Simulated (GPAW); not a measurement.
**PbI2 (P-3m1): G0W0 on several meshes in GPAW**

How does the mesh move the gap of PbI2 (P-3m1)?

Method: PBE and many-body steps on it, plane waves, in GPAW 26.7.0.

Most raw output is cut from this account.

### 1. The starting structure

It takes space group P-3m1 (No. 164, trigonal). The conventional cell has a = 4.555 Å, b = 4.555 Å, c = 6.977 Å, α = 90.00°, β = 90.00°, γ = 120.00°. Nearest to Pb lie 6 I at 3.21 Å. Nearest to I lie 3 Pb at 3.21 Å. Farther neighbours and most contacts between anions are not listed.

As a file:

```
Pb I
1.0
     4.55500    0.00000    0.00000
    -2.27750    3.94475    0.00000
     0.00000    0.00000    6.97700
Pb I
1 2
Direct
  0.00000 0.00000 0.00000
  0.33333 0.66667 0.26500
  0.66667 0.33333 0.73500
```

The cell and positions come from the Crystallography Open Database and are kept as given unless a step says otherwise. Spin-orbit coupling is left out unless a step names it.

### 2. Empty states on the mesh, 3×3×4 mesh, 815 bands

This step: GPAW 26.7.0; DFT, PBE, plane waves, PAW.

The sums over transitions need many empty states on a uniform mesh; this step solves for them.

File run.py:

```python
import json
import numpy as np
from gpaw.mpi import world
from gpaw import GPAW

calc = GPAW('gs.gpw').fixed_density(kpts={'size': (3, 3, 4), 'gamma': True},
    parallel={'domain': 1, 'band': 1},
    txt='nscf.txt')
calc.diagonalize_full_hamiltonian(nbands=815)
calc.write('full.gpw', mode='all')
res = {}
kpts = calc.get_ibz_k_points()
res['kpts'] = kpts
res['eigenvalues'] = [calc.get_eigenvalues(kpt=k) for k in range(len(kpts))]
res['n_electrons'] = calc.get_number_of_electrons()

if world.rank == 0:
    with open('result.json', 'w') as f:
        json.dump(res, f, default=lambda x: x.tolist())
```

The run is started by

```bash
$ mpirun -n 4 gpaw python run.py
```

Elapsed: 70 s, on 4 MPI ranks of Arm Neoverse V1, shared host; peak memory 3.2 GiB.

Numbers from this step:

```yaml
gap: 2.196 eV
k_of_the_valence_top: 0, 0, 0.5
k_of_the_conduction_bottom: 0, 0, 0.5
least_direct_gap: 2.196 eV
k_points_computed: 10
lowest_point_of_the_top_converged_band_above_the_valence_top: 191.8154 eV
```

On this mesh the gap is 2.196 eV.

### 3. 3×3×4

G0W0 replaces the xc potential by the self-energy, built once from these orbitals. Only a window of levels is corrected, while the sums run over the empty bands that the input names.

This step: G0W0 on PBE, plane waves, PAW.

File run.py:

```python
import json
import numpy as np
from gpaw.mpi import world
from gpaw.response.g0w0 import G0W0

gw = G0W0('full.gpw',
    filename='gw',
    kpts=[0, 2],
    bands=(12, 16),
    ecut=120,
    nbands=374,
    integrate_gamma='WS',
    ppa=True)
gw.calculate()
res = {mode: {k: v for k, v in r.items() if k != 'sigma_eskwn'}
       for mode, r in gw.all_results.items()}

if world.rank == 0:
    with open('result.json', 'w') as f:
        json.dump(res, f, default=lambda x: x.tolist())
```

The run is started by

```bash
$ mpirun -n 4 gpaw python run.py
```

Elapsed: 3.7 min, on 4 MPI ranks; peak memory 2.1 GiB; 15 min of CPU time.

This step gave:

| Quantity | Value |
| --- | --- |
| G0W0 gap on the points computed | 3.085 eV |
| least direct G0W0 gap on the computed points | 3.085 eV |
| Z at the valence top | 0.7954 |
| Z at the conduction bottom | 0.8148 |
| starting gap on the mesh | 2.196 eV |
| k of the valence top | 0, 0, 0.5 |
| k of the conduction bottom | 0, 0, 0.5 |

The gap on the mesh goes from 2.20 eV to 3.09 eV, a correction of +0.89 eV.

### 4. Empty states on the mesh, 3×3×2 mesh, 384 bands

This step: DFT, PBE, plane waves, PAW.

File run.py:

```python
import json
import numpy as np
from gpaw.mpi import world
from gpaw import GPAW

calc = GPAW('gs.gpw').fixed_density(kpts={'size': (3, 3, 2), 'gamma': True},
    parallel={'domain': 1, 'band': 1},
    txt='nscf.txt')
calc.diagonalize_full_hamiltonian(nbands=384)
calc.write('full.gpw', mode='all')
res = {}
kpts = calc.get_ibz_k_points()
res['kpts'] = kpts
res['eigenvalues'] = [calc.get_eigenvalues(kpt=k) for k in range(len(kpts))]
res['n_electrons'] = calc.get_number_of_electrons()

if world.rank == 0:
    with open('result.json', 'w') as f:
        json.dump(res, f, default=lambda x: x.tolist())
```

The run is started by

```bash
$ mpirun -n 4 gpaw python run.py
```

Elapsed: 43 s, on 4 MPI ranks; peak memory 2.6 GiB.

Numbers from this step:

* gap: 2.196 eV
* k of the valence top: 0, 0, 0.5
* k of the conduction bottom: 0, 0, 0.5
* least direct gap: 2.196 eV
* k points computed: 6
* lowest point of the top converged band, above the valence top: 111.9983 eV

On this mesh the gap is 2.196 eV.

### 5. 3×3×2

This step: G0W0 on PBE, plane waves, PAW.

File run.py:

```python
import json
import numpy as np
from gpaw.mpi import world
from gpaw.response.g0w0 import G0W0

gw = G0W0('full.gpw',
    filename='gw',
    kpts=[0, 1],
    bands=(12, 16),
    ecut=120,
    nbands=374,
    integrate_gamma='WS',
    ppa=True)
gw.calculate()
res = {mode: {k: v for k, v in r.items() if k != 'sigma_eskwn'}
       for mode, r in gw.all_results.items()}

if world.rank == 0:
    with open('result.json', 'w') as f:
        json.dump(res, f, default=lambda x: x.tolist())
```

The run is started by

```bash
$ mpirun -n 4 gpaw python run.py
```

Elapsed: 95 s, on 4 MPI ranks; peak memory 1.8 GiB.

This step gave:

- G0W0 gap on the points computed: 3.070 eV
- least direct G0W0 gap on the computed points: 3.070 eV
- Z at the valence top: 0.7945
- Z at the conduction bottom: 0.8138
- starting gap on the mesh: 2.196 eV
- k of the valence top: 0, 0, 0.5
- k of the conduction bottom: 0, 0, 0.5

Against G0W0 in GPAW (3×3×4 mesh, 374 bands, screening to 120 eV, Godby-Needs plasmon pole), the gap moves by −0.015 eV.

### 6. The runs together

Times are wall times on 4 MPI ranks of Arm Neoverse V1, shared host, good to a factor of about two.

| run | mesh | bands | screening cutoff (eV) | DFT gap (eV) | gap on the mesh (eV) | direct (eV) | time |
| --- | --- | --- | --- | --- | --- | --- | --- |
| 3×3×4 | 3×3×4 | 374 | 120 | 2.196 | 3.085 | 3.085 | 3.7 min |
| 3×3×2 | 3×3×2 | 374 | 120 | 2.196 | 3.070 | 3.070 | 95 s |

### 7. Results

| Property | Result |
| --- | --- |
| 3×3×4 | 3.085 eV |
| 3×3×2 | 3.070 eV |
| known limits | not at the basis limit; no spin-orbit coupling; coarse k mesh |

In words: 3×3×2: −0.015 eV against 3×3×4. Bands and cutoff are finite, so the gap is not at the basis limit. The miss can reach some tenths of an eV and take either sign; the mesh is an error of its own. These stock PAW sets were not made for GW; the filled d or f shell of I lies in the frozen core, which bears on start and correction. In the G0W0 runs levels were corrected at 2 k points alone, so a gap called «on the mesh» is the least over those, and an edge elsewhere would be missed. The 3×3×4 mesh is coarse for this cell, which bears on the long-range parts of exchange and screening. Where an edge is built on 6p states of lead, bismuth or thallium, scalar-relativistic gaps usually stand too wide, by a few tenths to over one eV. The many-body steps are scalar-relativistic: spin-orbit coupling is not in them.

[Paths, hosts, dates, memory and timing lines, banners, echoed tables and standing remarks are left out of the program output.]

[Logs are printed without paths, hosts, clocks, repeated set-up lines and the standing remarks that a program may print on its own settings, such as how far it seeks lower states.]

[Runs of the session that timed out or met a known fault of the program may be left out.]

[Hosts, paths, dates, database ids (printed as entryN), source tags and the programs' standing remarks are cut or masked in the printed files.]
